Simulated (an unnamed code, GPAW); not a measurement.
# CrTeSe (model structure) sheet: optical absorption, part 2 of 2

A sheet has no bulk dielectric constant, so the results for CrTeSe (model structure) are given per area. The structure is a model built here, which may or may not match a known phase. The cell is first relaxed with the unnamed code.

GPAW 26.7.0; DFT, LDA, plane-wave PAW (GPAW data sets), scalar-relativistic, RPA, optical limit.

So far: The starting structure; Relaxation.

## (3) Ground state

First the ground state: is it a metal or has it a gap?

This step: DFT, LDA, plane-wave PAW (GPAW data sets), scalar-relativistic, ground state (GPAW 26.7.0).

The cell differs from the one that the last finished run ended in (c 29.707 → 19.073 Å).

Input file gs.py:

```python
from ase import Atoms
from ase.dft.bandgap import bandgap
from gpaw import GPAW, PW, FermiDirac

atoms = Atoms(['Te', 'Se', 'Cr'],
              cell=[[3.469364472114, 0.000000002707, 0.000000000000],
                    [-1.734682238401, 3.004557766484, 0.000000000000],
                    [0.000000000000, 0.000000000000, 19.073434330000]],
              scaled_positions=[[0.000000000000, 1.000000000000, 0.419013864600],
                                [0.666666666667, 0.333333333333, 0.580986135400],
                                [0.333333333333, 0.666666666667, 0.512692223900]],
              pbc=[True, True, False])
atoms.set_initial_magnetic_moments([0.0, 0.0, 3.0])
atoms.calc = GPAW(mode=PW(500), xc='LDA', kpts={'size': (7, 7, 1), 'gamma': True},
                  occupations=FermiDirac(0.05), maxiter=150, txt='gs.txt')
print('energy (eV)', atoms.get_potential_energy())
print('Fermi level (eV)', atoms.calc.get_fermi_level())
print('valence electrons', atoms.calc.get_number_of_electrons())
print('gap (eV)', bandgap(atoms.calc, output=None)[0])
print('direct gap (eV)', bandgap(atoms.calc, direct=True, output=None)[0])
print('moments', atoms.get_magnetic_moments().round(3).tolist())
atoms.calc.write('gs.gpw')
```

On the command line:

```
$ OMP_NUM_THREADS=1 python gs.py
```

Numbers of over 12 decimals in the logs are rounded to 6 here.

What it wrote:

```text
__  _  _
 | _ |_)|_||  |
 |__||  | ||/\| - 26.7.0

Versions:
  Python: 3.12.14
  ASE:    3.29.0
  Numpy:  2.5.5
  Scipy:  1.18.1
  Libxc:  7.0.0

Input parameters:
  mode=PW(ecut=500.0),
  kpts=MonkhorstPack(size=(7, 7, 1), gamma=True),
  maxiter=150,
  occupations=Occupations(name='fermi-dirac', width=0.05, fixmagmom=False),
  xc=XC(name='LDA')

Diagonalizing LCAO Hamiltonian
Converting LCAO to pw mode

                Se
            Cr

        Te

Atoms  # Å, Bohr magnetons
|   | symbol |         x |        y |         z |    initial magnetic moments |
| 0 |     Te | -1.734682 | 3.004558 |  7.992033 | ( 0.0000,  0.0000,  0.0000) |
| 1 |     Se |  1.734682 | 1.001519 | 11.081401 | ( 0.0000,  0.0000,  0.0000) |
| 2 |     Cr | -0.000000 | 2.003039 |  9.778801 | ( 0.0000,  0.0000,  3.0000) |

Unit cell  # Å
| periodic |         x |        y |         z |   lengths |     angles |
|      yes |  3.469364 | 0.000000 |  0.000000 |  3.469364 |  90.000000 |
|      yes | -1.734682 | 3.004558 |  0.000000 |  3.469364 |  90.000000 |
|       no |  0.000000 | 0.000000 | 19.073434 | 19.073434 | 120.000000 |

Number of symmetries: 6
Symmetry operations  # r_c * U_cc + t_c -> r_c
|   | kind |            matrix            |
| 0 |  σ   |  1, 1, 0,  0,-1, 0,  0, 0, 1 |
| 1 |  E   |  1, 0, 0,  0, 1, 0,  0, 0, 1 |
| 2 |  C3  |  0, 1, 0, -1,-1, 0,  0, 0, 1 |
| 3 |  σ   |  0,-1, 0, -1, 0, 0,  0, 0, 1 |
| 4 |  σ   | -1, 0, 0,  1, 1, 0,  0, 0, 1 |
| 5 |  C3  | -1,-1, 0,  1, 0, 0,  0, 0, 1 |

BZ-sampling:
  Number of BZ points: 49
  Number of IBZ points: 8

  Monkhorst-Pack size: [7, 7, 1]
  Monkhorst-Pack shift: [0, 0, 0]

K-points  # in reciprocal-cell coordinates
|   |                                coordinates |     weight |
| 0 | (  0.00000000,   0.00000000,   0.00000000) | 0.02040816 |
| 1 | (  0.14285714,   0.00000000,   0.00000000) | 0.12244898 |
| 2 | (  0.28571429,  -0.14285714,   0.00000000) | 0.12244898 |
| 3 | (  0.28571429,   0.00000000,   0.00000000) | 0.12244898 |
| 4 | (  0.42857143,  -0.14285714,   0.00000000) | 0.24489796 |
| 5 | (  0.42857143,   0.00000000,   0.00000000) | 0.12244898 |
| 6 | (  0.42857143,   0.28571429,   0.00000000) | 0.12244898 |
| 7 | (  0.42857143,   0.42857143,   0.00000000) | 0.12244898 |

Plane wave coefficients: 5085
Cutoff: 500.0 eV

Spin-components: 2 (collinear spins)
Bands:           17
Projectors:      16
Spin-degeneracy: 1
Datatype:        complex128

Parallelization:
  kpt:    1
  domain: 1
  band:   1

Density:
  Valence electrons: 18.0
  Components: 2
  Grid points: [ 18  18 100]
  Charge: 0.0  # |e|

Potential:
  Grid points: [ 18  18 100]

species:
  Te:
    name:    Tellurium
    id:
    Z:       52.0
    valence: 6
    core:    46
    charge:  0.0  # [|e|]
    compensation charges:
      type: gauss
      rc: 0.36  # [Å]
      lmax: 2
    cutoffs:
      filter: 2.09  # [Å]
      core: 3.17  # [Å]
    projectors
    | kind |    occ | energy [eV] | rcut [Å] |
    |   5s |  2.000 |     -15.337 |    1.180 |
    |   5p |  4.000 |      -6.113 |    1.196 |
    |    s |        |      11.875 |    1.180 |
    |    p |        |      21.098 |    1.196 |
    |    d |        |       0.000 |    1.238 |

    Using partial waves for Te as LCAO basis

  Se:
    name:    Selenium
    id:
    Z:       34.0
    valence: 6
    core:    28
    charge:  0.0  # [|e|]
    compensation charges:
      type: gauss
      rc: 0.27  # [Å]
      lmax: 2
    cutoffs:
      filter: 1.77  # [Å]
      core: 2.67  # [Å]
    projectors
    | kind |    occ | energy [eV] | rcut [Å] |
    |   4s |  2.000 |     -17.472 |    0.847 |
    |   4p |  4.000 |      -6.656 |    1.005 |
    |    s |        |       9.739 |    0.847 |
    |    p |        |      20.555 |    1.005 |
    |    d |        |       0.000 |    0.847 |

    Using partial waves for Se as LCAO basis

  Cr:
    name:    Chromium
    id:
    Z:       24.0
    valence: 6
    core:    18
    charge:  0.0  # [|e|]
    compensation charges:
      type: gauss
      rc: 0.35  # [Å]
      lmax: 2
    cutoffs:
      filter: 2.14  # [Å]
      core: 3.04  # [Å]
    projectors
    | kind |    occ | energy [eV] | rcut [Å] |
    |   4s |  1.000 |      -4.191 |    1.164 |
    |   4p |  0.000 |      -1.079 |    1.217 |
    |   3d |  5.000 |      -3.128 |    1.111 |
    |    s |        |      23.021 |    1.164 |
    |    p |        |      26.132 |    1.217 |
    |    d |        |      24.083 |    1.111 |

    Using partial waves for Cr as LCAO basis

Reference energy: -279181.353145  # eV

eigensolver:
  PPCG
  Converge bands: occupied
  niter=2

density mixing:
  MSR1-Mixer
  Pratt-step length: 0.05
  Maximum mixing coefficient: 0.75
  Old densities: 10
  SVD Regularization: 0.005
  Good broyden scale: 1.0
  Trust region scale: 1.0
  Backstep threshold: 4.0
  History deletion threshold: 6.0
  Fourier metric: weight=20.0, sigma=0.015

occupation numbers:
  Fermi-Dirac:
    width: 0.0500  # eV

poisson solver:
  ecut: 4000.0  # eV

xc functional:
  name: None

convergence criteria:
- Maximum [total energy] change in last 3 cyles: 0.0005 eV / valence electron
- Maximum integral of absolute [dens]ity change: 0.0001 electrons / valence electron
- Maximum integral of absolute [eigenst]ate change: 4e-08 eV^2 / valence electron
maximum number of iterations: 150

SCF iterations
|iter     |      energy | eigst |  dens |  magmom |
|iter:   1||  -21.343484 | +0.25 |       |  +2.9861|
|iter:   2||  -19.306846 | -0.96 | -0.55 |  +2.9313|
|iter:   3||  -19.097288 | -1.87 | -0.84 |  +2.8774|
|iter:   4||  -19.101607 | -2.03 | -0.98 |  +2.7143|
|iter:   5||  -19.104907c| -2.32 | -1.09 |  +2.5184|
|iter:   6||  -19.121796 | -2.48 | -1.32 |  +2.3654|
|iter:   7||  -19.138256 | -2.37 | -1.65 |  +2.2909|
|iter:   8||  -19.130390 | -2.67 | -1.86 |  +2.3177|
|iter:   9||  -19.129833c| -3.54 | -2.21 |  +2.3214|
|iter:  10||  -19.129987c| -4.33 | -2.73 |  +2.3215|
|iter:  11||  -19.130080c| -4.67 | -2.97 |  +2.3220|
|iter:  12||  -19.130101c| -5.04 | -3.41 |  +2.3238|
|iter:  13||  -19.130109c| -5.36 | -3.96 |  +2.3243|
|iter:  14||  -19.130113c| -5.49 | -4.34c|  +2.3244|
|iter:  15||  -19.130114c| -5.64 | -4.41c|  +2.3244|
|iter:  16||  -19.130114c| -6.38 | -4.47c|  +2.3245|
|iter:  17||  -19.130114c| -6.77 | -4.43c|  +2.3245|
|iter:  18||  -19.130114c| -7.12 | -4.87c|  +2.3245|
|iter:  19||  -19.130114c| -7.49c| -5.04c|  +2.3245|

Converged in 19 steps
Energy contributions relative to reference atoms: (reference = -279181.353145)

Energy contributions:
  Kinetic:          14.831546
  Coulomb:         -17.821541
  Zero:              0.157454
  External:          0.000000
  Xc:              -16.290401
  Entropy:          -0.014344
  Spinorbit:         0.000000
  ----------------------------
  Free energy:     -19.137286
  Extrapolated:    -19.130114

dipole moment: (-7.185511, -13.042612, -0.021605)  # |e|*Ang

Total magnetic moment: (0.000000, 0.000000, 2.324470)

Local magnetic moments
|        x |        y |         z |
| 0.000000 | 0.000000 | -0.099704 |  # Te   0
| 0.000000 | 0.000000 | -0.066761 |  # Se   1
| 0.000000 | 0.000000 |  2.313755 |  # Cr   2

Fermi level: -1.261
Eigenvalues  # (at kpt = [0.000, 0.000, 0.000])
| band index |      eig [eV] | occ [0-1] |      eig [eV] | occ [0-1] |
|          0 |       -15.225 |     1.000 |       -15.185 |     1.000 |
|          1 |       -13.574 |     1.000 |       -13.626 |     1.000 |
|          2 |        -6.321 |     1.000 |        -6.035 |     1.000 |
|          3 |        -4.174 |     1.000 |        -3.280 |     1.000 |
|          4 |        -4.174 |     1.000 |        -3.280 |     1.000 |
|          5 |        -3.279 |     1.000 |        -3.028 |     1.000 |
|          6 |        -2.469 |     1.000 |        -0.491 |     0.000 |
|          7 |        -2.467 |     1.000 |        -0.490 |     0.000 |
|          8 |        -1.551 |     0.997 |         0.029 |     0.000 |
|          9 |         0.214 |     0.000 |         0.326 |     0.000 |
|         10 |         0.214 |     0.000 |         0.326 |     0.000 |
|         11 |         2.069 |     0.000 |         2.715 |     0.000 |
|         12 |         2.069 |     0.000 |         2.715 |     0.000 |
|         13 |         2.977 |     0.000 |         3.069 |     0.000 |
|         14 |         3.735 |     0.000 |         3.751 |     0.000 |
|        ... |               |           |               |           |
|         16 |         4.889 |     0.000 |         5.063 |     0.000 |

No gap
No difference between direct/indirect transitions
vacuum-level: 3.991  # V

--- standard output ---
energy (eV) -19.130114
Fermi level (eV) -1.261477
valence electrons 18.0
gap (eV) 0.0
direct gap (eV) 0.0
moments [-0.1, -0.067, 2.314]
```

Numbers from this step:

| Item | Value |
| --- | --- |
| energy | -19.13 eV |
| Fermi energy | -1.261 eV |
| electrons | 18 |
| site moments | -0.1, -0.067, 2.314 μB |

There are states at the Fermi level within the smearing, so the occupations stay smeared and the carriers get a Drude term.

## (4) Bands for the response

At the fixed density, many empty bands are solved on the mesh of the response, since the spectrum sums over them.

This step: DFT, LDA, plane-wave PAW (GPAW data sets), scalar-relativistic, bands at fixed density (GPAW 26.7.0).

Input file nscf.py:

```python
from ase.dft.bandgap import bandgap
from gpaw import GPAW, FermiDirac

calc = GPAW('gs.gpw').fixed_density(kpts={'size': (30, 30, 1), 'gamma': True}, nbands=50, convergence={'bands': 44},
                                    occupations=FermiDirac(0.05), txt='nscf.txt')
print('gap (eV)', bandgap(calc, output=None)[0])
print('direct gap (eV)', bandgap(calc, direct=True, output=None)[0])
print('top band over the Fermi level (eV)', min(calc.get_eigenvalues(kpt=k)[43] for k in range(len(calc.get_ibz_k_points()))) - calc.get_fermi_level())
calc.write('full.gpw', mode='all')
```

On the command line:

```
$ OMP_NUM_THREADS=1 python nscf.py
```

What it wrote:

```text
Diagonalizing LCAO Hamiltonian
Converting LCAO to pw mode
convergence criteria:
- Maximum integral of absolute [eigenst]ate change: 4e-08 eV^2 / valence electron
maximum number of iterations: 150

SCF iterations
|iter     |      energy | eigst |  dens |  magmom |
|iter:   1||             | +3.62 |       |  +2.3245|
|iter:   2||             | +2.29 |       |  +2.3245|
|iter:   3||             | +1.63 |       |  +2.3245|
|iter:   4||             | +1.39 |       |  +2.3245|
|iter:   5||             | +1.18 |       |  +2.3245|
|iter:   6||             | +0.52 |       |  +2.3245|
|iter:   7||             | -0.74 |       |  +2.3245|
|iter:   8||             | -1.87 |       |  +2.3245|
|iter:   9||             | -2.77 |       |  +2.3245|
|iter:  10||             | -3.62 |       |  +2.3245|
|iter:  11||             | -4.37 |       |  +2.3245|
|iter:  12||             | -5.11 |       |  +2.3245|
|iter:  13||             | -5.78 |       |  +2.3245|
|iter:  14||             | -6.43 |       |  +2.3245|
|iter:  15||             | -6.89 |       |  +2.3245|
|iter:  16||             | -7.27 |       |  +2.3245|
|iter:  17||             | -7.55c|       |  +2.3245|
SCF steps: 17
  __  _  _
 | _ |_)|_||  |
 |__||  | ||/\| - 26.7.0

Versions:
  Python: 3.12.14
  ASE:    3.29.0
  Numpy:  2.5.5
  Scipy:  1.18.1
  Libxc:  7.0.0

Input parameters:
  mode=PW(ecut=500.0),
  convergence={'bands': 44},
  gpts=array([ 18,  18, 100]),
  kpts=MonkhorstPack(size=(30, 30, 1), gamma=True),
  maxiter=150,
  nbands=50,
  occupations=Occupations(name='fermi-dirac', width=0.05, fixmagmom=False),
  parallel={},
  xc=XC(name='LDA')

--- standard output ---
gap (eV) 0.0
direct gap (eV) 0.0
top band over the Fermi level (eV) 16.009020
```

## (5) Dielectric function, RPA

Local fields let the induced charge screen the field inside the cell, which as a rule lowers ε, most along directions where the density is uneven.

This step: DFT, LDA, plane-wave PAW (GPAW data sets), scalar-relativistic, RPA, optical limit (GPAW 26.7.0).

Input file df.py:

```python
from gpaw.response.df import DielectricFunction

df = DielectricFunction('full.gpw', frequencies={'type': 'nonlinear', 'domega0': 0.03, 'omega2': 8},
                        ecut=50,
                        eta=0.15,
                        nbands=44,
                        truncation='2D',
                        rate=0.03,
                        txt='df.txt')
for direction in ['x', 'z']:
    df.get_polarizability(xc='RPA', direction=direction, filename=f'df_{direction}.csv')
```

On the command line:

```
$ OMP_NUM_THREADS=1 python df.py
```

What it wrote:

```text
Using integrator: PointIntegrator
NonLinearFrequencyDescriptor(from 0.000 to 32.976 eV, 407 points)
Nonperiodic BCs:  [False False  True]
Using integrator: PointIntegrator
NonLinearFrequencyDescriptor(from 0.000 to 32.976 eV, 407 points)
Nonperiodic BCs:  [False False  True]
Using integrator: PointIntegrator

Calculating chi0 body with:
    Ground state adapter containing:
    Number of spins: 2
    Number of kpoints: 900
    Number of irreducible kpoints: 91
    Number of completely occupied states: 6
    Number of partially occupied states: 11

    Linear response parametrization:
    q_c: [0.0, 0.0, 0.0]
    Number of frequency points: 407
    Planewave cutoff: 50.0
    Number of bands: 44
    Number of planewaves: 129
    Broadening (eta): 0.15

Integrating chi0 body.

Symmetries of q_c:
    Direct symmetries (Uq -> q): 6
    Indirect symmetries (TUq -> q): 6
In total 12 allowed symmetries.

91 groups of equivalent kpoints. 89.888889% reduction.

Integral kind: spectral function

Calculating chi0 optical extensions with:
    Ground state adapter containing:
    Number of spins: 2
    Number of kpoints: 900
    Number of irreducible kpoints: 91
    Number of completely occupied states: 6
    Number of partially occupied states: 11

    Linear response parametrization:
    Number of frequency points: 407
    Planewave cutoff: 50.0
    Number of bands: 44
    Number of planewaves: 129
    Broadening (eta): 0.15
Integrating chi0 head and wings.

Symmetries of q_c:
    Direct symmetries (Uq -> q): 6
    Indirect symmetries (TUq -> q): 6
In total 12 allowed symmetries.

91 groups of equivalent kpoints. 89.888889% reduction.

Integral kind: spectral function wings

Calculating drude chi0 with:
    Number of frequency points:407
    Plasma frequency decay rate: 0.03 eV

    Ground state adapter containing:
    Number of spins: 2
    Number of kpoints: 900
    Number of irreducible kpoints: 91
    Number of completely occupied states: 6
    Number of partially occupied states: 11

Symmetries of q_c:
    Direct symmetries (Uq -> q): 6
    Indirect symmetries (TUq -> q): 6
In total 12 allowed symmetries.

91 groups of equivalent kpoints. 89.888889% reduction.

Integral kind: intraband
Plasma frequency:
[[1.99-0.j 0.  +0.j 0.  +0.j]
 [0.  +0.j 1.99-0.j 0.  +0.j]
 [0.  +0.j 0.  +0.j 0.03-0.j]]
```

Read-outs, printed or worked out from the files:

| Quantity | Value |
| --- | --- |
| strongest absorbance peak | 9.756 eV |
| peak absorbance | 13.72 % |

Some rows of df_x.csv (energy; Re and Im without local fields; Re and Im with them):

```text
0.000000, 6689.790725, -0.000000, 6689.090983, -0.000000
0.460735, -12.635015, 14.415002, -13.123962, 14.147098
0.943989, 4.947862, 11.577725, 4.543993, 11.466828
1.451455, 1.085779, 10.139199, 0.686501, 10.043690
1.984998, 1.609914, 6.984461, 1.010293, 6.741177
2.546682, -0.046851, 7.290744, -0.458408, 7.004326
3.138794, -0.521584, 5.563420, -0.786852, 5.247501
3.763875, -0.325204, 4.465994, -0.536730, 4.152911
4.424758, -0.674687, 4.263037, -0.738453, 3.991378
5.124608, -0.491194, 2.714198, -0.679388, 2.548377
5.866977, -0.186044, 1.962263, -0.474421, 1.843695
6.655862, 1.115891, 2.259347, 0.650105, 1.959095
7.495775, 0.241229, 2.770288, 0.015747, 2.477790
8.391833, 1.027089, 2.342054, 0.241436, 1.899562
9.349861, -0.889460, 4.342918, -0.133051, 2.666278
10.376517, -1.555624, 2.366293, -1.026937, 2.044264
11.479449, -1.064871, 1.890926, -0.739497, 1.341358
12.667487, -1.327605, 1.787903, -0.552225, 1.337860
13.950874, -1.695740, 1.066382, -1.054863, 1.514334
15.341572, -1.429349, 0.661474, -1.089844, 1.019298
```

The absorbance of the free sheet, E ∥ x has structure finer than the step of the table below, so its rows give means over 0.5 eV, whole bins alone (the curve runs from 0.305 to 15.9 eV). Peaks (eV: height): 2.39: 10.6, 4.38: 10.1, 7.61: 10.6, 9.75: 13.7, 13.69: 12.4.

The absorbance of the free sheet, E ∥ x by photon energy; means over each step:

| photon energy (eV) | absorbance of the free sheet, E ∥ x (%) |
| --- | --- |
| 1.0 | 6.95 |
| 1.5 | 8.53 |
| 2.0 | 8.38 |
| 2.5 | 10.2 |
| 3.0 | 9.43 |
| 3.5 | 8.89 |
| 4.0 | 8.77 |
| 4.5 | 9.48 |
| 5.0 | 7.90 |
| 5.5 | 7.34 |
| 6.0 | 6.18 |
| 6.5 | 6.72 |
| 7.0 | 9.52 |
| 7.5 | 10.5 |
| 8.0 | 9.14 |
| 8.5 | 9.86 |
| 9.0 | 12.1 |
| 9.5 | 13.6 |
| 10.0 | 13.2 |
| 10.5 | 11.4 |
| 11.0 | 9.68 |
| 11.5 | 8.94 |
| 12.0 | 9.85 |
| 12.5 | 9.90 |
| 13.0 | 11.1 |
| 13.5 | 12.1 |
| 14.0 | 11.5 |
| 14.5 | 9.81 |
| 15.0 | 9.52 |
| 15.5 | 8.78 |

The Im polarisability per area has structure finer than the step of the table below, so its rows give means over 0.5 eV, whole bins alone (the curve runs from 0.305 to 15.9 eV). Peaks (eV: height): E ∥ x 1.08: 13.0; E ∥ z 10.10: 1.69, 14.04: 1.66.

Table of Im polarisability per area by photon energy; means over each step:

| photon energy (eV) | E ∥ x (Å) | E ∥ z (Å) |
| --- | --- | --- |
| 1.0 | 11.6 | 0.0144 |
| 1.5 | 9.88 | 0.0295 |
| 2.0 | 7.21 | 0.0367 |
| 2.5 | 7.17 | 0.0492 |
| 3.0 | 5.48 | 0.0526 |
| 3.5 | 4.39 | 0.0449 |
| 4.0 | 3.79 | 0.0443 |
| 4.5 | 3.67 | 0.0580 |
| 5.0 | 2.70 | 0.0844 |
| 5.5 | 2.27 | 0.102 |
| 6.0 | 1.73 | 0.146 |
| 6.5 | 1.74 | 0.213 |
| 7.0 | 2.37 | 0.255 |
| 7.5 | 2.46 | 0.333 |
| 8.0 | 1.98 | 0.447 |
| 8.5 | 2.03 | 0.491 |
| 9.0 | 2.41 | 0.846 |
| 9.5 | 2.62 | 1.32 |
| 10.0 | 2.40 | 1.63 |
| 10.5 | 1.93 | 1.60 |
| 11.0 | 1.54 | 1.47 |
| 11.5 | 1.34 | 1.46 |
| 12.0 | 1.43 | 1.38 |
| 12.5 | 1.39 | 1.38 |
| 13.0 | 1.52 | 1.24 |
| 13.5 | 1.62 | 1.45 |
| 14.0 | 1.47 | 1.61 |
| 14.5 | 1.19 | 1.33 |
| 15.0 | 1.11 | 1.01 |
| 15.5 | 0.980 | 0.875 |

Table of Re polarisability per area by photon energy:

| photon energy (eV) | E ∥ x (Å) | E ∥ z (Å) |
| --- | --- | --- |
| 1 | 4.28 | 0.923 |
| 2 | 1.10 | 0.934 |
| 3 | -0.498 | 0.946 |
| 4 | -0.522 | 0.993 |
| 5 | -0.826 | 1.08 |
| 6 | -0.322 | 1.20 |
| 7 | 0.466 | 1.31 |
| 8 | -0.178 | 1.44 |
| 9 | 0.169 | 1.81 |
| 10 | -0.830 | 1.25 |
| 11 | -0.946 | 0.606 |
| 12 | -0.567 | 0.543 |
| 13 | -0.530 | 0.399 |
| 14 | -1.08 | 0.0265 |
| 15 | -1.05 | -0.323 |

## (6) Outcome

| Quantity | Value |
| --- | --- |
| strongest absorbance peak | 9.76 eV |
| peak absorbance | 13.7 % |

At this level (LDA, RPA) the CrTeSe sheet is metallic or nearly so and absorbs 9.9 % of green light at normal incidence. In the base run the highest peak of the absorbance, the carriers’ rise at the lowest energies apart, is 13.7 % of normally incident light, at 9.76 eV (E ∥ x, up to 16 eV). The carriers' damping of 0.03 eV is typed, not computed; it shapes the response at the lowest energies. Spin-orbit coupling is left out although heavy atoms are present. The magnetic state comes from one start and need not be the lowest. The sum runs over mesh points, so small or evenly spaced maxima can still be ripples of the mesh. The curves end at 16 eV, about where the summed bands run out. GPAW gives the polarisability directly, with the Coulomb interaction cut off across the sheet. In this version of GPAW the matrix elements of the optical limit are incomplete, which can lower ε − 1 by up to a tenth where first-row anions or d states rule, and shift it by more in d metals. GPAW's carrier term has the form −ωp²/(ω + i·rate)², which damps like twice the rate and fails at low energy, so the curves leave the lowest energies out.

[Machine, clock and banner lines and Python warnings are left out of the logs.]

[Logs are printed without paths, hosts, clocks, repeated set-up lines and the standing remarks that a program may print on its own settings, such as how far it seeks lower states.]

[Hosts, paths, dates, database ids (printed as entryN), source tags and the programs' standing remarks are cut or masked in the printed files.]
